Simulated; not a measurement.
An input for the program (In2O3 (R-3c)):

```yaml
crystal:
  lattice:
    - [2.7435, 1.5839604635, 4.8366666667]
    - [-2.7435, 1.5839604635, 4.8366666667]
    - [0.0, -3.167920927, 4.8366666667]
  atoms:
    - { symbol: In, position: [0.35731, 0.35731, 0.35731] }
    - { symbol: In, position: [0.14269, 0.14269, 0.14269] }
    - { symbol: In, position: [0.64269, 0.64269, 0.64269] }
    - { symbol: In, position: [0.85731, 0.85731, 0.85731] }
    - { symbol: O, position: [0.548, 0.952, 0.25] }
    - { symbol: O, position: [0.25, 0.548, 0.952] }
    - { symbol: O, position: [0.952, 0.25, 0.548] }
    - { symbol: O, position: [0.452, 0.048, 0.75] }
    - { symbol: O, position: [0.75, 0.452, 0.048] }
    - { symbol: O, position: [0.048, 0.75, 0.452] }
kpoints:
  mp_grid: { grid: [4, 4, 4] }
hamiltonian:
  xc: lda
  hubbard: { sites: [{ species: In, l: d, u_eff: 10.0 }] }
scf:
  occupations: { method: fixed }
gw:
  n_empty_bands: 526
  ecut_chi: 150.0
  qp_bands: [v3, c3]
  qp_kpoints: band_edges
  screening: { model: contour_deformation }
```

```sh
dft run input.yaml --threads 3 --pin off --max-ram 92160MiB --backend cuda --events-out ev --progress --plain --runs-dir out --devices 1 --max-vram 13GiB  # rebuilt from the run's record
```

Question: Estimate wall time and host memory on 1 × NVIDIA H100 80GB HBM3 (shared by 6 runs) with 3 threads of AMD EPYC 7R13 (Zen 3), shared host.

It took 96 s; on shared hardware allow 48 s to 3.2 min. Peak host memory was 2.3 GiB. The sizes that set the cost: 2453 plane waves a state, 13 irreducible k points, 570 bands summed, 543 plane waves in the screening and 8 SCF cycles.

The screening grows as filled bands × empty bands × pairs of k points, times the square of the screening basis for the matrix.

[Paths, hosts, dates, memory and timing lines, banners, echoed tables and standing remarks are left out of the program output.]

[Logs are printed without paths, hosts, clocks, repeated set-up lines and the standing remarks that a program may print on its own settings, such as how far it seeks lower states.]

[Runs of the session that timed out or met a known fault of the program may be left out.]

[Cells called generated may have been cut or substituted from an entry of the Crystallography Open Database or the Materials Project.]

[Hosts, paths, dates, database ids (printed as entryN), source tags and the programs' standing remarks are cut or masked in the printed files.]
